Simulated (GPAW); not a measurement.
## Optical spectrum of TaN, level by level

Settings are changed, step by step, from a base run on TaN.

Program: GPAW 26.7.0. Level of theory: DFT, PBE, plane-wave PAW (GPAW data sets), scalar-relativistic, RPA, optical limit. Results are calculated unless marked as measured.

## Step 1: The structure

Symmetry: Fm-3m, No. 225, cubic system. The conventional cell has a = 4.358 Å, b = 4.358 Å, c = 4.358 Å, α = 90.00°, β = 90.00°, γ = 90.00°. Nearest to Ta lie 6 N at 2.18 Å. N has 6 Ta at 2.18 Å nearest. Farther neighbours and most contacts between anions are not listed.

Structure file:

```cif
data_structure
_symmetry_space_group_name_H-M 'P 1'
_symmetry_Int_Tables_number 1
_cell_length_a 3.0816
_cell_length_b 3.0816
_cell_length_c 3.0816
_cell_angle_alpha 60.000
_cell_angle_beta 60.000
_cell_angle_gamma 60.000
_cell_volume 20.69
loop_
_atom_site_label
_atom_site_type_symbol
_atom_site_fract_x
_atom_site_fract_y
_atom_site_fract_z
_atom_site_occupancy
Ta1 Ta 0.50000 0.50000 0.50000 1
N2 N 0.00000 0.00000 0.00000 1
```

## Step 2: Ground state

First the ground state: is it a metal or has it a gap?

This step: DFT, PBE, plane-wave PAW (GPAW data sets), scalar-relativistic, ground state (GPAW 26.7.0).

gs.py reads:

```python
from ase import Atoms
from ase.dft.bandgap import bandgap
from gpaw import GPAW, PW, FermiDirac

atoms = Atoms(['Ta', 'N'],
              cell=[[0.000000000000, 2.179000000000, 2.179000000000],
                    [2.179000000000, 0.000000000000, 2.179000000000],
                    [2.179000000000, 2.179000000000, 0.000000000000]],
              scaled_positions=[[0.500000000000, 0.500000000000, 0.500000000000],
                                [0.000000000000, 0.000000000000, 0.000000000000]],
              pbc=[True, True, True])
atoms.calc = GPAW(mode=PW(500), xc='PBE', kpts={'size': (9, 9, 9), 'gamma': True},
                  occupations=FermiDirac(0.05), maxiter=150, txt='gs.txt')
print('energy (eV)', atoms.get_potential_energy())
print('Fermi level (eV)', atoms.calc.get_fermi_level())
print('valence electrons', atoms.calc.get_number_of_electrons())
print('gap (eV)', bandgap(atoms.calc, output=None)[0])
print('direct gap (eV)', bandgap(atoms.calc, direct=True, output=None)[0])
atoms.calc.write('gs.gpw')
```

Started as:

```
$ OMP_NUM_THREADS=1 python gs.py
```

Numbers of over 12 decimals in the logs are rounded to 6 here.

The log of the run:

```text
__  _  _
 | _ |_)|_||  |
 |__||  | ||/\| - 26.7.0

Versions:
  Python: 3.12.14
  ASE:    3.29.0
  Numpy:  2.5.5
  Scipy:  1.18.1
  Libxc:  7.0.0

Input parameters:
  mode=PW(ecut=500.0),
  kpts=MonkhorstPack(size=(9, 9, 9), gamma=True),
  maxiter=150,
  occupations=Occupations(name='fermi-dirac', width=0.05, fixmagmom=False),
  xc=XC(name='PBE')

Diagonalizing LCAO Hamiltonian
Converting LCAO to pw mode

[...]
| band index |      eig [eV] | occ [0-2] |
|          0 |       -53.257 |     2.000 |
|        ... |               |           |
|          3 |       -19.695 |     2.000 |
|          4 |        -3.079 |     2.000 |
[...]
|         13 |        17.756 |     0.000 |
|         14 |        40.597 |     0.000 |

No gap
No difference between direct/indirect transitions

--- standard output ---
energy (eV) -19.353058
Fermi level (eV) 15.932700
valence electrons 18.0
gap (eV) 0.0
direct gap (eV) 0.0
[key lines of the parts left out:]
Converged in 9 steps
Free energy:     -19.356713
dipole moment: (-10.842818, -10.842818, -10.842818)  # |e|*Ang
```

Elapsed: 6.2 s, on 1 thread of Arm Neoverse V1, shared host; peak memory 0.13 GiB.

Read-outs, printed or worked out from the files:

| Quantity | Value |
| --- | --- |
| energy | -19.35 eV |
| Fermi energy | 15.93 eV |
| electrons | 18 |

There are states at the Fermi level within the smearing, so the occupations stay smeared and the carriers get a Drude term.

## Step 3: Bands for the response

At the fixed density, many empty bands are solved on the mesh of the response, since the spectrum sums over them.

This step: DFT, PBE, plane-wave PAW (GPAW data sets), scalar-relativistic, bands at fixed density (GPAW 26.7.0).

nscf.py reads:

```python
from ase.dft.bandgap import bandgap
from gpaw import GPAW, FermiDirac

calc = GPAW('gs.gpw').fixed_density(kpts={'size': (14, 14, 14), 'gamma': True}, nbands=28, convergence={'bands': 22},
                                    occupations=FermiDirac(0.05), txt='nscf.txt')
print('gap (eV)', bandgap(calc, output=None)[0])
print('direct gap (eV)', bandgap(calc, direct=True, output=None)[0])
print('top band over the Fermi level (eV)', min(calc.get_eigenvalues(kpt=k)[21] for k in range(len(calc.get_ibz_k_points()))) - calc.get_fermi_level())
calc.write('full.gpw', mode='all')
```

Started as:

```
$ OMP_NUM_THREADS=1 python nscf.py
```

The log of the run:

```text
Diagonalizing LCAO Hamiltonian
Converting LCAO to pw mode
convergence criteria:
- Maximum integral of absolute [eigenst]ate change: 4e-08 eV^2 / valence electron
maximum number of iterations: 150

SCF iterations
|iter     |      energy | eigst |  dens |
|iter:   1||             | +2.70 |       |
|iter:   2||             | +0.60 |       |
|iter:   3||             | -1.26 |       |
|iter:   4||             | -3.10 |       |
|iter:   5||             | -4.98 |       |
|iter:   6||             | -6.75 |       |
|iter:   7||             | -7.97c|       |
SCF steps: 7
  __  _  _
 | _ |_)|_||  |
 |__||  | ||/\| - 26.7.0

Versions:
  Python: 3.12.14
  ASE:    3.29.0
  Numpy:  2.5.5
  Scipy:  1.18.1
  Libxc:  7.0.0

Input parameters:
  mode=PW(ecut=500.0),
  convergence={'bands': 22},
  gpts=array([16, 16, 16]),
  kpts=MonkhorstPack(size=(14, 14, 14), gamma=True),
  maxiter=150,
  nbands=28,
  occupations=Occupations(name='fermi-dirac', width=0.05, fixmagmom=False),
  parallel={},
  xc=XC(name='PBE')

--- standard output ---
gap (eV) 0.0
direct gap (eV) 0.0
top band over the Fermi level (eV) 27.349684
```

Run time: 19 s. Hardware: 1 thread; peak memory 0.17 GiB.

## Step 4: Dielectric function, RPA

Transitions between filled and empty bands, summed over the zone, give the optical response, so mesh, band count and broadening shape it.

The induced potential is part of this response.

This step: DFT, PBE, plane-wave PAW (GPAW data sets), scalar-relativistic, RPA, optical limit (GPAW 26.7.0).

df.py reads:

```python
from gpaw.response.df import DielectricFunction

df = DielectricFunction('full.gpw', frequencies={'type': 'nonlinear', 'domega0': 0.03, 'omega2': 8},
                        ecut=60,
                        eta=0.2,
                        nbands=22,
                        rate=0.1,
                        txt='df.txt')
for direction in ['x']:
    df.get_dielectric_function(xc='RPA', direction=direction, filename=f'df_{direction}.csv')
```

Started as:

```
$ OMP_NUM_THREADS=1 python df.py
```

The log of the run:

```text
Using integrator: PointIntegrator
NonLinearFrequencyDescriptor(from 0.000 to 101.651 eV, 542 points)
Nonperiodic BCs:  [False False False]
Using integrator: PointIntegrator
NonLinearFrequencyDescriptor(from 0.000 to 101.651 eV, 542 points)
Nonperiodic BCs:  [False False False]
Using integrator: PointIntegrator

Calculating chi0 body with:
    Ground state adapter containing:
    Number of spins: 1
    Number of kpoints: 2744
    Number of irreducible kpoints: 104
    Number of completely occupied states: 8
    Number of partially occupied states: 13

[...]
Integral kind: spectral function wings

Calculating drude chi0 with:
    Number of frequency points:542
    Plasma frequency decay rate: 0.1 eV

    Ground state adapter containing:
    Number of spins: 1
    Number of kpoints: 2744
    Number of irreducible kpoints: 104
    Number of completely occupied states: 8
    Number of partially occupied states: 13

Symmetries of q_c:
    Direct symmetries (Uq -> q): 48
    Indirect symmetries (TUq -> q): 0
In total 48 allowed symmetries.

104 groups of equivalent kpoints. 96.209913% reduction.

Integral kind: intraband
Plasma frequency:
[[9.82-0.j 0.  +0.j 0.  +0.j]
 [0.  +0.j 9.82-0.j 0.  +0.j]
 [0.  +0.j 0.  +0.j 9.82-0.j]]
```

Run time: 7.2 s. Hardware: 1 thread; peak memory 0.22 GiB.

Sum at mesh points, not converged in k. Im ε, E ∥ x against photon energy; read off at these points:

| photon energy (eV) | Im ε, E ∥ x |
| --- | --- |
| 0.5 | 293 |
| 1.0 | 40.8 |
| 1.5 | 15.8 |
| 2.0 | 9.17 |
| 2.5 | 5.02 |
| 3.0 | 3.04 |
| 3.5 | 2.94 |
| 4.0 | 3.04 |
| 4.5 | 3.17 |
| 5.0 | 4.37 |
| 5.5 | 4.46 |
| 6.0 | 4.90 |
| 6.5 | 6.34 |
| 7.0 | 6.59 |
| 7.5 | 7.05 |
| 8.0 | 6.25 |
| 8.5 | 7.48 |
| 9.0 | 6.45 |
| 9.5 | 6.42 |
| 10.0 | 6.69 |
| 10.5 | 6.10 |
| 11.0 | 5.51 |
| 11.5 | 5.30 |
| 12.0 | 5.16 |
| 12.5 | 3.66 |
| 13.0 | 2.52 |
| 13.5 | 1.78 |
| 14.0 | 1.83 |
| 14.5 | 1.43 |
| 15.0 | 1.45 |
| 15.5 | 1.23 |
| 16.0 | 1.28 |
| 16.5 | 1.09 |
| 17.0 | 1.06 |
| 17.5 | 1.23 |
| 18.0 | 1.25 |
| 18.5 | 1.02 |
| 19.0 | 1.13 |
| 19.5 | 0.928 |
| 20.0 | 0.936 |
| 20.5 | 1.23 |
| 21.0 | 1.17 |
| 21.5 | 1.15 |

## Step 5: ALDA kernel

ALDA on top of RPA lets exchange and correlation respond too.

This step: DFT, PBE, plane-wave PAW (GPAW data sets), scalar-relativistic, linear-response TDDFT with the ALDA kernel, optical limit (GPAW 26.7.0).

df.py: that of step 4 with these lines changed.

```diff
@@ -9,2 +9,2 @@
 for direction in ['x']:
-    df.get_dielectric_function(xc='RPA', direction=direction, filename=f'df_{direction}.csv')
+    df.get_dielectric_function(xc='ALDA', direction=direction, filename=f'df_{direction}.csv')
```

Started as:

```
$ OMP_NUM_THREADS=1 python df.py
```

The log of the run:

```text
Using integrator: PointIntegrator
NonLinearFrequencyDescriptor(from 0.000 to 101.651 eV, 542 points)
Nonperiodic BCs:  [False False False]
Using integrator: PointIntegrator
NonLinearFrequencyDescriptor(from 0.000 to 101.651 eV, 542 points)
Nonperiodic BCs:  [False False False]
Using integrator: PointIntegrator

Calculating chi0 body with:
    Ground state adapter containing:
    Number of spins: 1
    Number of kpoints: 2744
    Number of irreducible kpoints: 104
    Number of completely occupied states: 8
    Number of partially occupied states: 13

[...]
Integral kind: spectral function wings

Calculating drude chi0 with:
    Number of frequency points:542
    Plasma frequency decay rate: 0.1 eV

    Ground state adapter containing:
    Number of spins: 1
    Number of kpoints: 2744
    Number of irreducible kpoints: 104
    Number of completely occupied states: 8
    Number of partially occupied states: 13

Symmetries of q_c:
    Direct symmetries (Uq -> q): 48
    Indirect symmetries (TUq -> q): 0
In total 48 allowed symmetries.

104 groups of equivalent kpoints. 96.209913% reduction.

Integral kind: intraband
Plasma frequency:
[[9.82-0.j 0.  +0.j 0.  +0.j]
 [0.  +0.j 9.82-0.j 0.  +0.j]
 [0.  +0.j 0.  +0.j 9.82-0.j]]
```

Elapsed: 7.8 s, on 1 thread; peak memory 0.4 GiB.

The runs together. Table of Im ε by photon energy; read off at these points:

| photon energy (eV) | base run | ALDA kernel |
| --- | --- | --- |
| 1 | 40.8 | 40.8 |
| 2 | 9.17 | 9.17 |
| 3 | 3.04 | 3.03 |
| 4 | 3.04 | 3.04 |
| 5 | 4.37 | 4.37 |
| 6 | 4.90 | 4.91 |
| 7 | 6.59 | 6.59 |
| 8 | 6.25 | 6.25 |
| 9 | 6.45 | 6.45 |
| 10 | 6.69 | 6.68 |
| 11 | 5.51 | 5.50 |
| 12 | 5.16 | 5.20 |
| 13 | 2.52 | 2.56 |
| 14 | 1.83 | 1.86 |
| 15 | 1.45 | 1.48 |
| 16 | 1.28 | 1.31 |
| 17 | 1.06 | 1.11 |
| 18 | 1.25 | 1.29 |
| 19 | 1.13 | 1.17 |
| 20 | 0.936 | 0.982 |
| 21 | 1.17 | 1.20 |

## Step 6: Outcome

In words: The carriers' damping of 0.1 eV is typed, not computed; it shapes the response at the lowest energies. Spin-orbit coupling is left out although heavy atoms are present. In this version of GPAW the matrix elements of the optical limit are incomplete, which can lower ε − 1 by up to a tenth where first-row anions or d states rule, and shift it by more in d metals. GPAW's carrier term has the form −ωp²/(ω + i·rate)², which damps like twice the rate and fails at low energy, so the curves leave the lowest energies out. In the base run the sum runs over mesh points 0.18 Å⁻¹ apart with no interpolation, so peaks are partly noise of the mesh, and the Drude plasma energy, a sum over the Fermi surface, isn't converged.

[Machine, clock and banner lines and Python warnings are left out of the logs.]

[Logs are printed without paths, hosts, clocks, repeated set-up lines and the standing remarks that a program may print on its own settings, such as how far it seeks lower states.]

[Hosts, paths, dates, database ids (printed as entryN), source tags and the programs' standing remarks are cut or masked in the printed files.]
